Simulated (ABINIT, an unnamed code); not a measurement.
# ZrSe2 (P-3m1): G0W0 with ABINIT, start to end, part 2 of 3

Wanted: ground state, empty states, screening and self-energy for ZrSe2 (P-3m1).

ABINIT 10.8.3; PBE and many-body steps on it, plane waves. Known limits of the many-body steps: not at the basis limit; exchange with frozen shells missing; mesh may overstate the screening; no spin-orbit coupling; coarse k mesh.

So far. Step 2 (Ground state): The gap is indirect, with the least direct gap 0.83 eV higher.

## 3. Bands along the symmetry lines

Level of this step: DFT, PBE, plane waves, norm-conserving pseudopotentials (ABINIT).

Levels along a band path, at the cheap level, show where the edges lie and whether the meshes to come will hold them.

Input file run.abi:

```
acell 3*1.0 Angstrom
rprim 
  3.765999999623 0.000000000087 0.000000000000
  -1.882999999887 3.261451670282 0.000000000000
  0.000000000000 0.000000000000 6.150000000000
ntypat 2
znucl 40 34
natom 3
typat 1 2 2
xred 
  -0.000000000000 -0.000000000000 0.000000000000
  0.666666666667 0.333333333333 0.741954167904
  0.333333333333 0.666666666667 0.258045832096
pp_dirpath "pseudos"
pseudos "Zr.upf, Se.upf"
ecut 39
iscf -2
irdden 1
kptopt 0
nkpt 75
kpt 
  0.00000000 0.00000000 0.00000000
  0.06250000 0.00000000 0.00000000
  0.12500000 0.00000000 0.00000000
  0.18750000 0.00000000 0.00000000
  0.25000000 0.00000000 0.00000000
  0.31250000 0.00000000 0.00000000
  0.37500000 0.00000000 0.00000000
  0.43750000 0.00000000 0.00000000
  0.50000000 0.00000000 0.00000000
  0.47916667 0.04166667 0.00000000
  0.45833333 0.08333333 0.00000000
  0.43750000 0.12500000 0.00000000
  0.41666666 0.16666666 0.00000000
  0.39583333 0.20833333 0.00000000
  0.37500000 0.25000000 0.00000000
  0.35416666 0.29166666 0.00000000
  0.33333333 0.33333333 0.00000000
  0.29166666 0.29166666 0.00000000
  0.25000000 0.25000000 0.00000000
  0.20833333 0.20833333 0.00000000
  0.16666666 0.16666666 0.00000000
  0.12500000 0.12500000 0.00000000
  0.08333333 0.08333333 0.00000000
  0.04166667 0.04166667 0.00000000
  0.00000000 0.00000000 0.00000000
  0.00000000 0.00000000 0.06250000
  0.00000000 0.00000000 0.12500000
  0.00000000 0.00000000 0.18750000
  0.00000000 0.00000000 0.25000000
  0.00000000 0.00000000 0.31250000
  0.00000000 0.00000000 0.37500000
  0.00000000 0.00000000 0.43750000
  0.00000000 0.00000000 0.50000000
  0.06250000 0.00000000 0.50000000
  0.12500000 0.00000000 0.50000000
  0.18750000 0.00000000 0.50000000
  0.25000000 0.00000000 0.50000000
  0.31250000 0.00000000 0.50000000
  0.37500000 0.00000000 0.50000000
  0.43750000 0.00000000 0.50000000
  0.50000000 0.00000000 0.50000000
  0.47916667 0.04166667 0.50000000
  0.45833333 0.08333333 0.50000000
  0.43750000 0.12500000 0.50000000
  0.41666666 0.16666666 0.50000000
  0.39583333 0.20833333 0.50000000
  0.37500000 0.25000000 0.50000000
  0.35416666 0.29166666 0.50000000
  0.33333333 0.33333333 0.50000000
  0.29166666 0.29166666 0.50000000
  0.25000000 0.25000000 0.50000000
  0.20833333 0.20833333 0.50000000
  0.16666666 0.16666666 0.50000000
  0.12500000 0.12500000 0.50000000
  0.08333333 0.08333333 0.50000000
  0.04166667 0.04166667 0.50000000
  0.00000000 0.00000000 0.50000000
  0.50000000 0.00000000 0.50000000
  0.50000000 0.00000000 0.43750000
  0.50000000 0.00000000 0.37500000
  0.50000000 0.00000000 0.31250000
  0.50000000 0.00000000 0.25000000
  0.50000000 0.00000000 0.18750000
  0.50000000 0.00000000 0.12500000
  0.50000000 0.00000000 0.06250000
  0.50000000 -0.00000000 0.00000000
  0.33333333 0.33333333 0.50000000
  0.33333333 0.33333333 0.43750000
  0.33333333 0.33333333 0.37500000
  0.33333333 0.33333333 0.31250000
  0.33333333 0.33333333 0.25000000
  0.33333333 0.33333333 0.18750000
  0.33333333 0.33333333 0.12500000
  0.33333333 0.33333333 0.06250000
  0.33333333 0.33333333 0.00000000
istwfk *1
nband 29
nbdbuf 2
tolwfr 1e-08
nstep 40
prtwf 0
prtvol 0
indata_prefix "in"
outdata_prefix "out"
tmpdata_prefix "tmp"
```

On the command line:

```sh
> OMP_NUM_THREADS=1 mpirun -n 8 abinit run.abi > log
```

Numbers of over 12 decimals in the logs are rounded to 6 here.

The log of the run:

```text
.Version 10.8.3 of ABINIT. v10.8.2 released Aug 2026.

 Symmetries : space group P-3 m 1 (#164); Bravais hP (primitive hexag.)
[... echo of the input left out ...]
== DATASET  1 ==================================================================
-   mpi_nproc: 8, omp_nthreads: 1 (-1 if OMP is not activated)

--- !DatasetInfo
iteration_state: {dtset: 1, }
dimensions: {natom: 3, nkpt: 75, mband: 29, nsppol: 1, nspinor: 1, nspden: 1, mpw: 5970, }
cutoff_energies: {ecut:  39.0, pawecutdg:  -1.0, }
electrons: {nelect:   4.40000000E+01, charge:   0.00000000E+00, occopt:   1.00000000E+00, tsmear:   1.00000000E-02, }

 Real(R)+Recip(G) space primitive vectors, cartesian coordinates (Bohr,Bohr^-1):
 R(1)=  7.1167086  0.0000000  0.0000000  G(1)=  0.1405144  0.0811260  0.0000000
 R(2)= -3.5583543  6.1632504  0.0000000  G(2)=  0.0000000  0.1622520  0.0000000
 R(3)=  0.0000000  0.0000000 11.6218157  G(3)=  0.0000000  0.0000000  0.0860451
 Unit cell volume ucvol=  5.0975674E+02 bohr^3
 Angles (23,13,12)=  9.00000000E+01  9.00000000E+01  1.20000000E+02 degrees

 getcut: wavevector=  0.0000  0.0000  0.0000  ngfft=  45  45  72
         ecut(hartree)=     39.000   => boxcut(ratio)=   2.19926

--- Pseudopotential description ------------------------------------------------
- Zr Generated using ONCVPSP code by D. R. Hamann
- 40.00000  12.00000  171031                  znucl, zion, pspdat
12 -101130 2 -1 1622                          pspcod,pspxc,lmax,lloc,mmax
     nproj     2     2     2
  pspatm : epsatm=   18.79874225
         --- l  ekb(1:nproj) -->
             0   10.621766    0.898805
             1    5.849837    0.750341
             2    1.531478    0.503023
 pspatm: atomic psp has been read  and splines computed

- Se Generated using ONCVPSP code by D. R. Hamann
- 34.00000  16.00000  171031                  znucl, zion, pspdat
12 -101130 2 -1 1214                          pspcod,pspxc,lmax,lloc,mmax
     nproj     2     2     2
  pspatm : epsatm=   29.53331881
         --- l  ekb(1:nproj) -->
[...]
pspatm: atomic psp has been read  and splines computed

--------------------------------------------------------------------------------

================================================================================
 prteigrs : about to open file out_EIG
 Non-SCF case, kpt    1 (  0.00000  0.00000  0.00000), residuals and eigenvalues=
  6.59E-09  1.34E-09  2.55E-09  1.46E-09  2.39E-09  3.60E-09  5.05E-09  3.41E-09
  7.34E-09  3.21E-09  5.54E-09  6.12E-09  4.56E-09  7.82E-09  7.04E-09  9.75E-09
  7.71E-09  4.70E-09  7.30E-09  8.93E-10  9.00E-09  5.35E-09  4.45E-09  7.33E-09
  5.00E-09  4.95E-09  4.68E-09  6.54E-09  4.34E-09
 -1.6237E+00 -1.5321E+00 -1.5321E+00 -1.5321E+00 -1.5321E+00 -1.5317E+00
 -1.5317E+00 -1.5317E+00 -1.5317E+00 -1.5317E+00 -1.5317E+00 -8.1708E-01
 -8.1279E-01 -8.1279E-01 -2.9275E-01 -2.4557E-01  1.8482E-02  9.9090E-02
[...]
Non-SCF case, kpt   74 (  0.33333  0.33333  0.06250), residuals and eigenvalues=
[...]
Non-SCF case, kpt   75 (  0.33333  0.33333  0.00000), residuals and eigenvalues=
[...]
-8.1770E-01 -8.1512E-01 -2.4703E-01 -2.4703E-01  5.5490E-02  6.2753E-02
  6.2753E-02  1.0868E-01  1.0868E-01  1.3031E-01  2.6136E-01  2.9104E-01
[...]
--- !ResultsGS
iteration_state: {dtset: 1, }
comment   : Summary of ground state results
lattice_vectors:
- [  7.1167086,   0.0000000,   0.0000000, ]
- [ -3.5583543,   6.1632504,   0.0000000, ]
- [  0.0000000,   0.0000000,  11.6218157, ]
lattice_lengths: [   7.11671,    7.11671,   11.62182, ]
lattice_angles: [ 90.000,  90.000, 120.000, ] # degrees, (23, 13, 12)
lattice_volume:   5.0975674E+02
convergence: {deltae:  0.000E+00, res2:  0.000E+00, residm:  9.978E-09, diffor:  0.000E+00, }
etotal    :  -2.93240189E+02
entropy   :   0.00000000E+00
fermie    :   1.97025578E-01
cartesian_stress_tensor: null
pressure_GPa: null
xred      :
- [  0.0000E+00,   0.0000E+00,   0.0000E+00, Zr]
- [  6.6667E-01,   3.3333E-01,   7.4195E-01, Se]
- [  3.3333E-01,   6.6667E-01,   2.5805E-01, Se]
cartesian_forces: null
force_length_stats: {min: null, max: null, mean: null, }

 Integrated electronic density in atomic spheres:
 ------------------------------------------------
 Atom  Sphere_radius  Integrated_density
[...]
================================================================================

 ----iterations are completed or convergence reached----

 Mean square residual over all n,k,spin=   50.242E-10; max=  99.778E-10
 reduced coordinates (array xred) for    3 atoms
[...]
0.666666666667      0.333333333333      0.741954167904
       0.333333333333      0.666666666667      0.258045832096

 cartesian coordinates (angstrom) at end:
    1      0.000000     0.000000     0.000000
    2      1.883000     1.087151     4.563018
    3     -5.033e-11     2.174301     1.586982
 length scales=  1.889726125908  1.889726125908  1.889726125908 bohr
              =  1.000000000000  1.000000000000  1.000000000000 angstroms
 prteigrs : about to open file out_EIG
 Eigenvalues (hartree) for nkpt=  75  k points:
 kpt#   1, nband= 29, wtk=  1.00000, kpt=  0.0000  0.0000  0.0000 (reduced coord)
[...]
kpt#   2, nband= 29, wtk=  1.00000, kpt=  0.0625  0.0000  0.0000 (reduced coord)
[...]
kpt#   3, nband= 29, wtk=  1.00000, kpt=  0.1250  0.0000  0.0000 (reduced coord)
[...]
kpt#  74, nband= 29, wtk=  1.00000, kpt=  0.3333  0.3333  0.0625 (reduced coord)
[...]
0.29014    0.34444    0.34444    0.43052    0.52115
 kpt#  75, nband= 29, wtk=  1.00000, kpt=  0.3333  0.3333  0.0000 (reduced coord)
[...]
-1.53169   -1.53169   -1.53169   -0.81770   -0.81770   -0.81512   -0.24703   -0.24703
   0.05549    0.06275    0.06275    0.10868    0.10868    0.13031    0.26136    0.29104
   0.29104    0.34314    0.34314    0.42904    0.52298

== END DATASET(S) ==============================================================
================================================================================

 -outvars: echo values of variables after computation  --------
            nband          29
             nkpt          75
          spgroup         164
 [... the other variables as echoed above ...]

 Calculation completed.
```

This step gave:

| Item | Value |
| --- | --- |
| gap | 0.1902 eV |
| k of the valence top | 0, 0, 0 |
| k of the conduction bottom | 0.5, 0, 0.5 |
| least direct gap | 1.017 eV |

The gap is 0.190 eV, as in the run before at this level.

Electronic bands along the path, in eV, zero at the top of the highest filled band:

| point | band 19 | band 20 | band 21 | band 22 | band 23 | band 24 | band 25 | band 26 |
| --- | --- | --- | --- | --- | --- | --- | --- | --- |
| Γ | -2.67 | -0.04 | -0.04 | 0.00 | 1.02 | 1.02 | 1.38 | 4.12 |
| halfway | -2.78 | -2.46 | -1.12 | -0.77 | 0.75 | 2.07 | 2.18 | 4.22 |
| M | -2.79 | -2.49 | -2.30 | -1.40 | 0.41 | 2.54 | 2.92 | 4.71 |
| halfway | -2.63 | -2.51 | -2.49 | -1.90 | 1.29 | 2.50 | 2.69 | 4.12 |
| K | -3.65 | -2.40 | -2.40 | -1.82 | 1.75 | 2.56 | 2.56 | 3.98 |
| halfway | -3.14 | -2.40 | -1.89 | -0.84 | 1.16 | 1.92 | 2.54 | 3.60 |
| Γ | -2.67 | -0.04 | -0.04 | 0.00 | 1.02 | 1.02 | 1.38 | 4.12 |
| halfway | -2.64 | -1.12 | -0.14 | -0.14 | 1.00 | 1.00 | 1.72 | 4.35 |
| A | -2.61 | -2.29 | -0.25 | -0.25 | 0.99 | 0.99 | 1.84 | 4.58 |
| halfway | -2.50 | -2.31 | -1.15 | -1.08 | 0.72 | 2.16 | 2.61 | 3.65 |
| L | -2.71 | -2.65 | -1.01 | -1.01 | 0.19 | 2.53 | 2.90 | 4.31 |
| halfway | -2.70 | -2.64 | -1.98 | -1.42 | 0.93 | 2.45 | 2.59 | 4.12 |
| H | -3.39 | -2.54 | -2.09 | -2.09 | 1.80 | 2.07 | 2.07 | 4.88 |
| halfway | -2.55 | -2.03 | -1.91 | -1.13 | 1.39 | 1.56 | 2.84 | 3.83 |
| A | -2.61 | -2.29 | -0.25 | -0.25 | 0.99 | 0.99 | 1.84 | 4.58 |
| jump to L | -2.71 | -2.65 | -1.01 | -1.01 | 0.19 | 2.53 | 2.90 | 4.31 |
| halfway | -2.64 | -2.61 | -1.63 | -1.19 | 0.35 | 2.53 | 2.91 | 4.62 |
| M | -2.79 | -2.49 | -2.30 | -1.40 | 0.41 | 2.54 | 2.92 | 4.71 |
| jump to H | -3.39 | -2.54 | -2.09 | -2.09 | 1.80 | 2.07 | 2.07 | 4.88 |
| halfway | -3.67 | -2.24 | -2.24 | -2.13 | 1.78 | 2.29 | 2.29 | 4.42 |
| K | -3.65 | -2.40 | -2.40 | -1.82 | 1.75 | 2.56 | 2.56 | 3.98 |

## 4. Empty states on the mesh, 3×3×2 mesh, 515 bands

The sums over transitions need many empty states on a uniform mesh; this step solves for them.

Input file run.abi:

```
acell 3*1.0 Angstrom
rprim 
  3.765999999623 0.000000000087 0.000000000000
  -1.882999999887 3.261451670282 0.000000000000
  0.000000000000 0.000000000000 6.150000000000
ntypat 2
znucl 40 34
natom 3
typat 1 2 2
xred 
  -0.000000000000 -0.000000000000 0.000000000000
  0.666666666667 0.333333333333 0.741954167904
  0.333333333333 0.666666666667 0.258045832096
pp_dirpath "pseudos"
pseudos "Zr.upf, Se.upf"
ecut 39
ngkpt 3 3 2
nshiftk 1
shiftk 0 0 0
kptopt 1
chksymbreak 0
irdden 1
istwfk *1
nband 515
prtvol 0
optdriver 6
gwr_task "HDIAGO"
paral_kgb 0
occopt 1
indata_prefix "in"
outdata_prefix "out"
tmpdata_prefix "tmp"
```

The log of the run:

```text
[banner, memory and clock lines left out]
.Version 10.8.3 of ABINIT. v10.8.2 released Aug 2026.

 Symmetries : space group P-3 m 1 (#164); Bravais hP (primitive hexag.)
[... echo of the input left out ...]
== DATASET  1 ==================================================================
-   mpi_nproc: 8, omp_nthreads: 1 (-1 if OMP is not activated)

--- !DatasetInfo
iteration_state: {dtset: 1, }
dimensions: {natom: 3, nkpt: 6, mband: 515, nsppol: 1, nspinor: 1, nspden: 1, mpw: 5958, }
cutoff_energies: {ecut:  39.0, pawecutdg:  -1.0, }
electrons: {nelect:   4.40000000E+01, charge:   0.00000000E+00, occopt:   1.00000000E+00, tsmear:   1.00000000E-02, }

.Using double precision arithmetic; gwpc =  8

- Reading GS density from: in_DEN

--- Pseudopotential description ------------------------------------------------
- Zr Generated using ONCVPSP code by D. R. Hamann
- 40.00000  12.00000  171031                  znucl, zion, pspdat
12 -101130 2 -1 1622                          pspcod,pspxc,lmax,lloc,mmax
     nproj     2     2     2
  pspatm : epsatm=   18.79874225
         --- l  ekb(1:nproj) -->
             0   10.621766    0.898805
             1    5.849837    0.750341
             2    1.531478    0.503023
 pspatm: atomic psp has been read  and splines computed

- Se Generated using ONCVPSP code by D. R. Hamann
- 34.00000  16.00000  171031                  znucl, zion, pspdat
12 -101130 2 -1 1214                          pspcod,pspxc,lmax,lloc,mmax
     nproj     2     2     2
  pspatm : epsatm=   29.53331881
         --- l  ekb(1:nproj) -->
             0    8.980642    1.012006
             1    6.803691    1.279695
             2   -9.256960   -3.748206
 pspatm: atomic psp has been read  and splines computed

   3.42607671E+03                                ecore*ucvol(ha*bohr**3)

 Total charge density [el/Bohr^3]
)     Maximum=    2.4458E+00  at reduced coord.    0.7556    0.3778    0.7083
)     Minimum=    1.6386E-03  at reduced coord.    0.0000    0.0000    0.5000
   Integrated=    4.4000E+01

 === KS gaps after direct diagonalization ===
 Indirect band gap semiconductor
 Fundamental gap:     0.472 (eV)
   VBM:     5.361 (eV) at k: [ 0.0000E+00,  0.0000E+00,  0.0000E+00]
   CBM:     5.833 (eV) at k: [ 3.3333E-01,  0.0000E+00,  5.0000E-01]
 Direct gap:         1.017 (eV) at k: [ 0.0000E+00,  0.0000E+00,  0.0000E+00]

== END DATASET(S) ==============================================================

 -outvars: echo values of variables after computation  --------
           etotal      0.0000000000E+00
            nband         515
             nkpt           6
          spgroup         164
 [... the other variables as echoed above ...]

 Calculation completed.
```

This step gave:

```
gap                                                           : 0.4718 eV
k of the valence top                                          : 0, 0, 0
k of the conduction bottom                                    : 0.3333, 0, 0.5
least direct gap                                              : 1.017 eV
k points computed                                             : 6
lowest point of the top converged band, above the valence top : 187.6945 eV
```

On this mesh the gap is 0.472 eV. The earlier step found 0.190 eV, so this mesh misses an edge.

## 5. Screening, 3×3×2 mesh, 507 bands, screening to 272.1 eV

The RPA dielectric matrix is built and inverted for each q.

This step: RPA screening on PBE, plane waves, norm-conserving pseudopotentials.

Edit run.abi of step 4 so:

```diff
@@ -21,10 +21,11 @@
 chksymbreak 0
-irdden 1
 istwfk *1
-nband 515
-prtvol 0
-optdriver 6
-gwr_task "HDIAGO"
-paral_kgb 0
 occopt 1
+irdwfk 1
+optdriver 3
+nband 507
+ecuteps 10
+inclvkb 2
+awtr 1
+symchi 1
 indata_prefix "in"
```

The log of the run:

```text
.Version 10.8.3 of ABINIT. v10.8.2 released Aug 2026.

 Symmetries : space group P-3 m 1 (#164); Bravais hP (primitive hexag.)
[... echo of the input left out ...]
== DATASET  1 ==================================================================
-   mpi_nproc: 8, omp_nthreads: 1 (-1 if OMP is not activated)

--- !DatasetInfo
iteration_state: {dtset: 1, }
dimensions: {natom: 3, nkpt: 6, mband: 507, nsppol: 1, nspinor: 1, nspden: 1, mpw: 5958, }
cutoff_energies: {ecut:  39.0, pawecutdg:  -1.0, }
electrons: {nelect:   4.40000000E+01, charge:   0.00000000E+00, occopt:   1.00000000E+00, tsmear:   1.00000000E-02, }

 SCREENING: Calculation of the susceptibility and dielectric matrices

 Based on a program developped by R.W. Godby, V. Olevano, G. Onida, and L. Reining.
 Incorporated in ABINIT by V. Olevano, G.-M. Rignanese, and M. Torrent.
.Using double precision arithmetic ; gwpc =  8

[... cell and pseudopotentials left out ...]
--------------------------------------------------------------------------------

 ==== K-mesh for the wavefunctions ====
 Number of points in the irreducible wedge :     6
[... list of points left out ...]
 Together with 12 symmetry operations and time-reversal symmetry
 yields    18 points in the full Brillouin Zone.

 ==== Q-mesh for the screening function ====
 Number of points in the irreducible wedge :     6
[... list of points left out ...]
 Together with 12 symmetry operations and time-reversal symmetry
 yields    18 points in the full Brillouin Zone.

 setmesh: FFT mesh size selected  =    27x   27x   50
          total number of points  =        36450

 vcoul_init : cutoff-mode = AUXILIARY_FUNCTION
 q-points for optical limit:   1
     1)      0.000010    0.000020    0.000030

- screening: taking advantage of time-reversal symmetry
- Maximum band index for partially occupied states nbvw = 22
- Remaining bands to be divided among processors   nbcw = 485
- Number of bands treated by each node ~60

 Number of electrons calculated from density =   44.0000; Expected =   44.0000
 average of density, n =  0.086316
 r_s =    1.4037
 omega_plasma =   28.3400 [eV]

 calculating chi0 at frequencies [eV] :
  1    0.000000E+00    0.000000E+00
  2    0.000000E+00    2.834004E+01

--------------------------------------------------------------------------------
  q-point number  1        q = ( 0.000000, 0.000000, 0.000000) [r.l.u.]
--------------------------------------------------------------------------------
[... chi0 elements left out ...]
 For q-point:  0.000010 0.000020 0.000030
  dielectric constant =  33.1468
  dielectric constant without local fields =  38.2833

  Average fulfillment of the sum rule on Im[epsilon] for q-point    1 :    113.64  [%]
[... wings left out ...]
  q-point number  2        q = ( 0.333333, 0.000000, 0.000000) [r.l.u.]
--------------------------------------------------------------------------------
[... chi0 elements left out ...]
  Average fulfillment of the sum rule on Im[epsilon] for q-point    2 :    119.43  [%]

 [... 4 further q-points ...]
```

This step gave:

| Property | Result |
| --- | --- |
| ε∞ with local fields, on this mesh, along the program's q direction | 33.15 |
| the same without local fields | 38.28 |
| plasma frequency | 28.34 eV |
| plane waves in the screening matrix | 761 |

Local fields lower ε∞ by 13 %. On a Γ-centred mesh this coarse the value itself is usually too large, while a short band sum pulls it down.

[end of part 2 of 3]

[Paths, hosts, dates, memory and timing lines, banners, echoed tables and standing remarks are left out of the program output.]

[Logs are printed without paths, hosts, clocks, repeated set-up lines and the standing remarks that a program may print on its own settings, such as how far it seeks lower states.]

[Runs of the session that timed out or met a known fault of the program may be left out.]

[Hosts, paths, dates, database ids (printed as entryN), source tags and the programs' standing remarks are cut or masked in the printed files.]

[G0W0 gaps are taken among the corrected bands and points alone; a level outside them can change the order at an edge.]

[Where the unnamed code stands beside ABINIT at settings called matched, ABINIT's density can come from a denser mesh and the files from another edition; pairs whose starting gaps differed by over 0.03 eV were left out, so agreement reads better than it is.]
